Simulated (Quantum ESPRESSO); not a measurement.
# NaI: deformation potentials from strained cells

What does a small strain do to the gap and valleys of NaI?

Calculated with Quantum ESPRESSO 7.5; DFT PBEsol, scalar-relativistic, plane waves, PseudoDojo norm-conserving pseudopotentials.

### Step 1. The starting structure

The structure is cubic, space group Fm-3m (No. 225). The conventional cell has a = 6.473 Å, b = 6.473 Å, c = 6.473 Å, α = 90.00°, β = 90.00°, γ = 90.00°. Nearest to Na lie 6 I at 3.24 Å. Nearest to I lie 6 Na at 3.24 Å. Farther neighbours and most contacts between anions are not listed.

### Step 2. Ground state

The self-consistent density of the unstrained cell, on which its band runs build.

scf.in reads:

```
 &control
    calculation='scf',
    prefix='x',
    outdir='./tmp',
    pseudo_dir='./pseudo',
    tprnfor=.true.,
    tstress=.true.,
 /
 &system
    ibrav=0,
    nat=2,
    ntyp=2,
    ecutwfc=88.0,
    occupations='fixed',
    nbnd=10,
 /
 &electrons
    conv_thr=1.0d-12,
    mixing_beta=0.7,
    electron_maxstep=100,
 /
ATOMIC_SPECIES
 Na     22.9898  Na.upf
 I     126.9045  I.upf
CELL_PARAMETERS angstrom
     0.000000000    3.236400000    3.236400000
     3.236400000    0.000000000    3.236400000
     3.236400000    3.236400000    0.000000000
ATOMIC_POSITIONS crystal
 Na     0.000000000   0.000000000   0.000000000
 I      0.500000000   0.500000000   0.500000000
K_POINTS automatic
 6 6 6 0 0 0
```

Launch:

```bash
$ OMP_NUM_THREADS=1 mpirun -n 4 pw.x -nk 4 -in scf.in > scf.out
```

Output:

```text
Program PWSCF v.7.5

     This program is part of the open-source Quantum ESPRESSO suite
     for quantum simulation of materials; please cite
         "P. Giannozzi et al., J. Phys.:Condens. Matter 21 395502 (2009);
         "P. Giannozzi et al., J. Phys.:Condens. Matter 29 465901 (2017);
         "P. Giannozzi et al., J. Chem. Phys. 152 154105 (2020);
     in publications or presentations arising from this work. More details at

     Message from routine setup:
[...]
Total force =     0.000000     Total SCF correction =     0.000000

     Computing stress (Cartesian axis) and pressure

          total   stress  (Ry/bohr**3)                   (kbar)     P=       -5.20
  -0.00003537   0.00000000   0.00000000           -5.20        0.00        0.00
   0.00000000  -0.00003537   0.00000000            0.00       -5.20        0.00
   0.00000000   0.00000000  -0.00003537            0.00        0.00       -5.20

     Writing all to output data dir ./tmp/x.save/ :
     XML data file, charge density, pseudopotentials, collected wavefunctions

   JOB DONE.
[key lines of the parts left out:]
!    total energy              =    -117.35225251 Ry
convergence has been achieved in  10 iterations
```

The job ended after 8.1 s (4 MPI ranks of Arm Neoverse V1, shared host; peak memory 0.1 GiB).

This step gave:

| Property | Result |
| --- | --- |
| free energy | -1596.6587 eV |
| energy per atom | -798.3294 eV |
| volume per atom | 33.90 Å³ |
| pressure | -0.52 GPa |
| gap on the ground-state mesh | 3.506 eV |

At this level the gap is 3.51 eV on the k-mesh of the self-consistent run, which can miss the band edges.

### Step 3. Effective masses

The curvature is taken from levels at small steps around each extremum, in 13 directions and at two step lengths.

bands.in reads:

```
 &control
  verbosity = 'high'
    calculation='bands',
    prefix='x',
    outdir='./tmp',
    pseudo_dir='./pseudo',
 /
 &system
  nbnd = 16
    ibrav=0,
    nat=2,
    ntyp=2,
    ecutwfc=88.0,
    occupations='fixed',
 /
 &electrons
  diago_full_acc = .true.
  diago_thr_init = 1.0d-9
    conv_thr=1.0d-12,
    mixing_beta=0.7,
    electron_maxstep=100,
 /
ATOMIC_SPECIES
 Na     22.9898  Na.upf
 I     126.9045  I.upf
CELL_PARAMETERS angstrom
     0.000000000    3.236400000    3.236400000
     3.236400000    0.000000000    3.236400000
     3.236400000    3.236400000    0.000000000
ATOMIC_POSITIONS crystal
 Na     0.000000000   0.000000000   0.000000000
 I      0.500000000   0.500000000   0.500000000
K_POINTS crystal
 159
   0.000000000  0.000000000  0.000000000 1
   0.000000000  0.004120712  0.004120712 1
   0.004120712  0.000000000  0.004120712 1
   0.004120712  0.004120712  0.000000000 1
   0.002913784  0.002913784  0.005827567 1
  -0.002913784  0.002913784  0.000000000 1
   0.002913784  0.005827567  0.002913784 1
  -0.002913784  0.000000000  0.002913784 1
      [... 151 more points cut here ...]
```

Launch:

```bash
$ OMP_NUM_THREADS=1 mpirun -n 4 pw.x -nk 4 -in bands.in > bands.out
```

Output:

```text
[banner, memory and clock lines left out]
Program PWSCF v.7.5

     Atomic positions and unit cell read from directory:
     ./tmp/x.save/

     Message from routine setup:
     using ibrav=0 with symmetry is DISCOURAGED, use correct ibrav instead

     G-vector sticks info

     bravais-lattice index     =            0
     lattice parameter (alat)  =       8.6492  a.u.
     unit-cell volume          =     457.5233 (a.u.)^3
     number of atoms/cell      =            2
     number of atomic types    =            2
     number of electrons       =        16.00
[...]
k = 0.0058 0.0000-0.0000 (  6375 PWs)   bands (ev):

   -48.4980 -20.5844 -20.5844 -20.5844  -9.3537   1.7084   1.7090   1.7090
[...]
k = 0.0000 0.0058-0.0000 (  6375 PWs)   bands (ev):

[...]
k =-0.0000 0.0000 0.0058 (  6375 PWs)   bands (ev):

[...]
[... levels at further points cut ...]
          k = 0.0126-0.0126-0.0126 (  6375 PWs)   bands (ev):

   -48.4980 -20.5844 -20.5844 -20.5844  -9.3529   1.6975   1.7081   1.7081
     5.2281   9.5783   9.5948   9.5948  11.4846  11.4846  12.0668  13.2524

     XML data file, pseudopotentials, collected wavefunctions
```

Run time: 54 s. Hardware: 4 MPI ranks; peak memory 0.08 GiB; 3.6 min of CPU time.

Numbers from this step:

```
gap                             : 3.506 eV
least direct gap at the extrema : 3.506 eV
```

Principal masses from central differences at 0.008 and 0.03 1/Å; none where several bands meet, where no mass tensor could be fitted or where the gap at the point is too small for a parabola; 0.04 and 0.08 1/Å away from Γ, extrapolated to zero step, since the plane-wave count jumps with k. Band extrema:

| band | point | k1 | k2 | k3 | valleys in the zone | degeneracy | E - E_VBM (eV) | direct gap there (eV) | m1 (m_e) | m2 (m_e) | m3 (m_e) | DOS mass of one valley (m_e) | conductivity mass (m_e) | non-parabolicity (1/eV) |
| --- | --- | --- | --- | --- | --- | --- | --- | --- | --- | --- | --- | --- | --- | --- |
| conduction | Γ | 0 | 0 | 0 | 1 | 1 | 3.506 | 3.506 | 0.261 | 0.261 | 0.261 | 0.261 | 0.261 | - |
| conduction | X | 0 | -0.5 | -0.5 | 3 | 1 | 4.446 | 5.201 | 0.388 | 0.388 | 0.608 | 0.451 | 0.442 | - |
| valence | Γ | 0 | 0 | 0 | 1 | 3 | 0 | 3.506 | - | - | - | - | - | - |

The refined gap is 3.506 eV, within a few meV of the value on the ground-state mesh. The valence top is threefold here, which spin–orbit coupling would split.

### Step 4. Ground state of the strained cell: uniform, +1 %

Uniform scaling of the cell gives the volume potentials and the stiffness against it.

The cell differs from the one that the last finished run ended in (a 4.577 → 4.623 Å, b 4.577 → 4.623 Å, c 4.577 → 4.623 Å).

scf.in: that of step 2 with these lines changed.

```diff
@@ -17,3 +17,3 @@
  &electrons
-    conv_thr=1.0d-12,
+    conv_thr=1.0d-10,
     mixing_beta=0.7,
@@ -25,5 +25,5 @@
 CELL_PARAMETERS angstrom
-     0.000000000    3.236400000    3.236400000
-     3.236400000    0.000000000    3.236400000
-     3.236400000    3.236400000    0.000000000
+     0.000000000    3.268764000    3.268764000
+     3.268764000    0.000000000    3.268764000
+     3.268764000    3.268764000    0.000000000
 ATOMIC_POSITIONS crystal
```

Launch:

```bash
$ OMP_NUM_THREADS=1 mpirun -n 4 pw.x -nk 4 -in scf.in > scf.out
```

Output:

```text
[banner, memory and clock lines left out]
Program PWSCF v.7.5

     Message from routine setup:
     using ibrav=0 with symmetry is DISCOURAGED, use correct ibrav instead

     G-vector sticks info

     bravais-lattice index     =            0
     lattice parameter (alat)  =       8.7357  a.u.
     unit-cell volume          =     471.3867 (a.u.)^3
     number of atoms/cell      =            2
     number of atomic types    =            2
     number of electrons       =        16.00
[...]
atom    2 type  2   force =     0.00000000    0.00000000   -0.00000000

     Total force =     0.000000     Total SCF correction =     0.000000

     Computing stress (Cartesian axis) and pressure

          total   stress  (Ry/bohr**3)                   (kbar)     P=       -9.23
  -0.00006271   0.00000000   0.00000000           -9.23        0.00        0.00
   0.00000000  -0.00006271  -0.00000000            0.00       -9.23       -0.00
   0.00000000  -0.00000000  -0.00006271            0.00       -0.00       -9.23

     XML data file, charge density, pseudopotentials, collected wavefunctions
[key lines of the parts left out:]
!    total energy              =    -117.35157096 Ry
convergence has been achieved in   9 iterations
```

Elapsed: 7.7 s, on 4 MPI ranks; peak memory 0.31 GiB.

The run ends at a pressure of -0.92 GPa.

### Step 5. Strained cell: uniform, +1 %

The levels at the band extrema in this cell.

bands.in reads:

```
 &control
  verbosity = 'high'
    calculation='bands',
    prefix='x',
    outdir='./tmp',
    pseudo_dir='./pseudo',
 /
 &system
  nbnd = 16
    ibrav=0,
    nat=2,
    ntyp=2,
    ecutwfc=88.0,
    occupations='fixed',
 /
 &electrons
  diago_full_acc = .true.
  diago_thr_init = 1.0d-9
    conv_thr=1.0d-10,
    mixing_beta=0.7,
    electron_maxstep=100,
 /
ATOMIC_SPECIES
 Na     22.9898  Na.upf
 I     126.9045  I.upf
CELL_PARAMETERS angstrom
     0.000000000    3.268764000    3.268764000
     3.268764000    0.000000000    3.268764000
     3.268764000    3.268764000    0.000000000
ATOMIC_POSITIONS crystal
 Na     0.000000000   0.000000000   0.000000000
 I      0.500000000   0.500000000   0.500000000
K_POINTS crystal
 2
   0.000000000  0.000000000  0.000000000 1
   0.000000000  0.000000000  0.000000000 1
```

Launch:

```bash
$ OMP_NUM_THREADS=1 mpirun -n 4 pw.x -nk 4 -in bands.in > bands.out
```

Output:

```text
[banner, memory and clock lines left out]
Program PWSCF v.7.5

     Atomic positions and unit cell read from directory:
     ./tmp/x.save/

     Message from routine setup:
     using ibrav=0 with symmetry is DISCOURAGED, use correct ibrav instead

     Message from routine divide_et_impera:
     suboptimal parallelization: some nodes have no k-points

     G-vector sticks info

     bravais-lattice index     =            0
     lattice parameter (alat)  =       8.7357  a.u.
     unit-cell volume          =     471.3867 (a.u.)^3
     number of atoms/cell      =            2
[...]
Band Structure Calculation
     Davidson diagonalization with overlap

     Computing kpt #:     1  of     1 on this pool

     ethr =  1.00E-09,  avg # of iterations = 27.0

     End of band structure calculation

          k = 0.0000 0.0000 0.0000 (  6615 PWs)   bands (ev):

   -48.7671 -20.8512 -20.8512 -20.8512  -9.5104   1.4782   1.4782   1.4782
     4.9119   9.3571   9.3571   9.3571  11.2173  11.2173  11.7846  12.8909

          k = 0.0000 0.0000 0.0000 (  6615 PWs)   bands (ev):

   -48.7671 -20.8512 -20.8512 -20.8512  -9.5104   1.4782   1.4782   1.4782
     4.9119   9.3571   9.3571   9.3571  11.2173  11.2173  11.7846  12.8909

     XML data file, pseudopotentials, collected wavefunctions
```

It took 2 s on 4 MPI ranks; peak memory 0.31 GiB.

From the highest filled level of the list; bands 1 to 8 are filled. Levels at the listed points:

| k1 | k2 | k3 | band 6 (eV) | band 7 (eV) | band 8 (eV) | band 9 (eV) | band 10 (eV) | band 11 (eV) |
| --- | --- | --- | --- | --- | --- | --- | --- | --- |
| 0 | 0 | 0 | 0 | 0 | 0 | 3.434 | 7.879 | 7.879 |
| 0 | 0 | 0 | 0 | 0 | 0 | 3.434 | 7.879 | 7.879 |

### Step 6. Ground state of the strained cell: uniform, -1 %

The same strain reversed: the difference of the two runs gives the linear term.

The cell differs from the one that the last finished run ended in (a 4.623 → 4.531 Å, b 4.623 → 4.531 Å, c 4.623 → 4.531 Å).

scf.in: that of step 4 with these lines changed.

```diff
@@ -25,5 +25,5 @@
 CELL_PARAMETERS angstrom
-     0.000000000    3.268764000    3.268764000
-     3.268764000    0.000000000    3.268764000
-     3.268764000    3.268764000    0.000000000
+     0.000000000    3.204036000    3.204036000
+     3.204036000    0.000000000    3.204036000
+     3.204036000    3.204036000    0.000000000
 ATOMIC_POSITIONS crystal
```

Launch:

```bash
$ OMP_NUM_THREADS=1 mpirun -n 4 pw.x -nk 4 -in scf.in > scf.out
```

Output:

```text
[banner, memory and clock lines left out]
Program PWSCF v.7.5

     Message from routine setup:
     using ibrav=0 with symmetry is DISCOURAGED, use correct ibrav instead

     G-vector sticks info

     bravais-lattice index     =            0
     lattice parameter (alat)  =       8.5627  a.u.
     unit-cell volume          =     443.9344 (a.u.)^3
     number of atoms/cell      =            2
     number of atomic types    =            2
     number of electrons       =        16.00
[...]
atom    2 type  2   force =     0.00000000   -0.00000000   -0.00000000

     Total force =     0.000000     Total SCF correction =     0.000000

     Computing stress (Cartesian axis) and pressure

          total   stress  (Ry/bohr**3)                   (kbar)     P=       -0.45
  -0.00000303   0.00000000   0.00000000           -0.45        0.00        0.00
   0.00000000  -0.00000303  -0.00000000            0.00       -0.45       -0.00
   0.00000000  -0.00000000  -0.00000303            0.00       -0.00       -0.45

     XML data file, charge density, pseudopotentials, collected wavefunctions
[key lines of the parts left out:]
!    total energy              =    -117.35251580 Ry
convergence has been achieved in   9 iterations
```

The job ended after 7.6 s (4 MPI ranks; peak memory 0.31 GiB; 30 s of CPU time).

The run ends at a pressure of -0.05 GPa.

### Step 7. Strained cell: uniform, -1 %

bands.in: that of step 5 with these lines changed.

```diff
@@ -26,5 +26,5 @@
 CELL_PARAMETERS angstrom
-     0.000000000    3.268764000    3.268764000
-     3.268764000    0.000000000    3.268764000
-     3.268764000    3.268764000    0.000000000
+     0.000000000    3.204036000    3.204036000
+     3.204036000    0.000000000    3.204036000
+     3.204036000    3.204036000    0.000000000
 ATOMIC_POSITIONS crystal
```

Launch:

```bash
$ OMP_NUM_THREADS=1 mpirun -n 4 pw.x -nk 4 -in bands.in > bands.out
```

Output:

```text
[banner, memory and clock lines left out]
Program PWSCF v.7.5

     Atomic positions and unit cell read from directory:
     ./tmp/x.save/

     Message from routine setup:
     using ibrav=0 with symmetry is DISCOURAGED, use correct ibrav instead

     Message from routine divide_et_impera:
     suboptimal parallelization: some nodes have no k-points

     G-vector sticks info

     bravais-lattice index     =            0
     lattice parameter (alat)  =       8.5627  a.u.
     unit-cell volume          =     443.9344 (a.u.)^3
     number of atoms/cell      =            2
[...]
Band Structure Calculation
     Davidson diagonalization with overlap

     Computing kpt #:     1  of     1 on this pool

     ethr =  1.00E-09,  avg # of iterations = 26.0

     End of band structure calculation

          k = 0.0000 0.0000 0.0000 (  6183 PWs)   bands (ev):

   -48.2216 -20.3104 -20.3104 -20.3104  -9.1910   1.9517   1.9517   1.9517
     5.5351   9.8336   9.8336   9.8336  11.7960  11.7960  12.3131  13.6392

          k = 0.0000 0.0000 0.0000 (  6183 PWs)   bands (ev):

   -48.2216 -20.3104 -20.3104 -20.3104  -9.1910   1.9517   1.9517   1.9517
     5.5351   9.8336   9.8336   9.8336  11.7960  11.7960  12.3131  13.6392

     XML data file, pseudopotentials, collected wavefunctions
```

Wall time 2 s (4 MPI ranks); peak memory 0.31 GiB; 7.7 s of CPU time.

From the highest filled level of the list; bands 1 to 8 are filled. Levels at the listed points:

| k1 | k2 | k3 | band 6 (eV) | band 7 (eV) | band 8 (eV) | band 9 (eV) | band 10 (eV) | band 11 (eV) |
| --- | --- | --- | --- | --- | --- | --- | --- | --- |
| 0 | 0 | 0 | 0 | 0 | 0 | 3.583 | 7.882 | 7.882 |
| 0 | 0 | 0 | 0 | 0 | 0 | 3.583 | 7.882 | 7.882 |

### Step 8. Ground state of the strained cell: along z, +1 %

A stretch along z lowers the symmetry: it can split degenerate edges and shift valleys on the z axis against those on x and y.

The cell differs from the one that the last finished run ended in (a 4.531 → 4.600 Å, b 4.531 → 4.600 Å, c 4.531 → 4.577 Å, γ 60.0 → 59.7°).

scf.in: that of step 6 with these lines changed.

```diff
@@ -25,5 +25,5 @@
 CELL_PARAMETERS angstrom
-     0.000000000    3.204036000    3.204036000
-     3.204036000    0.000000000    3.204036000
-     3.204036000    3.204036000    0.000000000
+     0.000000000    3.236400000    3.268764000
+     3.236400000    0.000000000    3.268764000
+     3.236400000    3.236400000    0.000000000
 ATOMIC_POSITIONS crystal
```

Launch:

```bash
$ OMP_NUM_THREADS=1 mpirun -n 4 pw.x -nk 4 -in scf.in > scf.out
```

Output:

```text
[banner, memory and clock lines left out]
Program PWSCF v.7.5

     Message from routine setup:
     using ibrav=0 with symmetry is DISCOURAGED, use correct ibrav instead

     G-vector sticks info

     bravais-lattice index     =            0
     lattice parameter (alat)  =       8.6926  a.u.
     unit-cell volume          =     462.0985 (a.u.)^3
     number of atoms/cell      =            2
     number of atomic types    =            2
     number of electrons       =        16.00
[...]
atom    2 type  2   force =    -0.00000000    0.00000000   -0.00000000

     Total force =     0.000000     Total SCF correction =     0.000000

     Computing stress (Cartesian axis) and pressure

          total   stress  (Ry/bohr**3)                   (kbar)     P=       -6.57
  -0.00003983  -0.00000000   0.00000000           -5.86       -0.00        0.00
  -0.00000000  -0.00003983  -0.00000000           -0.00       -5.86       -0.00
   0.00000000  -0.00000000  -0.00005441            0.00       -0.00       -8.00

     XML data file, charge density, pseudopotentials, collected wavefunctions
[key lines of the parts left out:]
!    total energy              =    -117.35204746 Ry
convergence has been achieved in   9 iterations
```

The job ended after 13 s (4 MPI ranks; peak memory 0.31 GiB).

The run ends at a pressure of -0.66 GPa.

### Step 9. Strained cell: along z, +1 %

bands.in: that of step 7 with these lines changed.

```diff
@@ -26,5 +26,5 @@
 CELL_PARAMETERS angstrom
-     0.000000000    3.204036000    3.204036000
-     3.204036000    0.000000000    3.204036000
-     3.204036000    3.204036000    0.000000000
+     0.000000000    3.236400000    3.268764000
+     3.236400000    0.000000000    3.268764000
+     3.236400000    3.236400000    0.000000000
 ATOMIC_POSITIONS crystal
```

Launch:

```bash
$ OMP_NUM_THREADS=1 mpirun -n 4 pw.x -nk 4 -in bands.in > bands.out
```

Output:

```text
[banner, memory and clock lines left out]
Program PWSCF v.7.5

     Atomic positions and unit cell read from directory:
     ./tmp/x.save/

     Message from routine setup:
     using ibrav=0 with symmetry is DISCOURAGED, use correct ibrav instead

     Message from routine divide_et_impera:
     suboptimal parallelization: some nodes have no k-points

     G-vector sticks info

     bravais-lattice index     =            0
     lattice parameter (alat)  =       8.6926  a.u.
     unit-cell volume          =     462.0985 (a.u.)^3
     number of atoms/cell      =            2
[...]
Band Structure Calculation
     Davidson diagonalization with overlap

     Computing kpt #:     1  of     1 on this pool

     ethr =  1.00E-09,  avg # of iterations = 28.0

     End of band structure calculation

          k = 0.0000 0.0000 0.0000 (  6415 PWs)   bands (ev):

   -48.5881 -20.6741 -20.6735 -20.6735  -9.4067   1.6270   1.6270   1.6391
     5.1126   9.4689   9.5344   9.5344  11.3479  11.4624  11.9577  13.0208

          k = 0.0000 0.0000 0.0000 (  6415 PWs)   bands (ev):

   -48.5881 -20.6741 -20.6735 -20.6735  -9.4067   1.6270   1.6270   1.6391
     5.1126   9.4689   9.5344   9.5344  11.3479  11.4624  11.9577  13.0208

     XML data file, pseudopotentials, collected wavefunctions
```

Run time: 2.1 s. Hardware: 4 MPI ranks; peak memory 0.31 GiB; 8 s of CPU time.

From the highest filled level of the list; bands 1 to 8 are filled. Levels at the listed points:

| k1 | k2 | k3 | band 6 (eV) | band 7 (eV) | band 8 (eV) | band 9 (eV) | band 10 (eV) | band 11 (eV) |
| --- | --- | --- | --- | --- | --- | --- | --- | --- |
| 0 | 0 | 0 | -0.0121 | -0.0121 | 0 | 3.474 | 7.83 | 7.895 |
| 0 | 0 | 0 | -0.0121 | -0.0121 | 0 | 3.474 | 7.83 | 7.895 |

(Part 1 of 2 ends here.)

[Launcher and loader lines and one remark on files are left out of these logs.]

[Logs are printed without paths, hosts, clocks, repeated set-up lines and the standing remarks that a program may print on its own settings, such as how far it seeks lower states.]

[Hosts, paths, dates, database ids (printed as entryN), source tags and the programs' standing remarks are cut or masked in the printed files.]
